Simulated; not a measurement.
Entries from a set of simulations; values are calculated unless marked as measured. Some values are withheld and marked by numbers in brackets.

```json
{"subject": "NbB2 (P6/mmm): electron–phonon coupling and resistivity", "lattice_ang": [[3.0924, 0.0, 0.0], [-1.5462, 2.6781, 0.0], [0.0, 0.0, 3.2953]], "atoms": [["Nb", 0.0, 0.0, 0.0], ["B", 0.3333, 0.6667, 0.5], ["B", 0.6667, 0.3333, 0.5]], "method": "DFT PBEsol, scalar-relativistic, plane waves, PAW", "program": "unnamed code", "settings_of_one_run": "cutoff 420 eV, 12×12×9 k-mesh, Methfessel-Paxton occupations, smearing width 0.2 eV, 18×18×12 scattering mesh, 3×3×3 q-mesh", "cost": "7 runs, 6 min in all on 8 threads of Arm Neoverse V1, shared host (the runs of this entry)", "notes": "The resistivity is not converged: the component that moves most changes by 33 % between the two finest meshes at 300 K. In the run quoted no mode is imaginary at the wavevectors of the 3×3×3 mesh; wavevectors off that mesh are interpolated. Only scattering by harmonic phonons counts; impurities, grain boundaries and thermal expansion are left out.", "results": {"run": "PBEsol, q 3×3×3, k 12×12×9, scattering 18×18×12", "coupling_constant_lambda": "0.676", "log_mean_phonon_energy_omega_log": "32.7 meV", "states_at_the_fermi_level": "0.499 states/eV/spin/cell", "resistivity_at_300_k": "[1]", "drude_plasma_energy": "7.88, 7.88, 8.51 eV (xx, yy, zz)", "resistivity_times_mean_free_path": "6.97, 6.97, 5.91 × 10⁻¹⁶ Ω m² (xx, yy, zz)", "hall_coefficient_at_300_k": "-10, -10, -4.4 (field along x, y, z) × 10⁻¹¹ m³/C", "change_between_its_two_finest_scattering_meshes": "λ 4 %, resistivity at 300 K 33 %", "time_of_that_run": "4.6 min"}}
```

Q: Give the missing entries.

[1] resistivity at 300 K (NbB2 (P6/mmm)): 9.57, 9.57, 8.89 μΩ cm (xx, yy, zz). The high-temperature form ρ = 2π k_B T λ_tr/(ħ ε₀ ω_p²) gives 12.5 μΩ cm along x at 300 K, against 9.57 from the Boltzmann equation.

[Logs are printed without paths, hosts, clocks, repeated set-up lines and the standing remarks that a program may print on its own settings, such as how far it seeks lower states.]

[Hosts, paths, dates, database ids (printed as entryN), source tags and the programs' standing remarks are cut or masked in the printed files.]
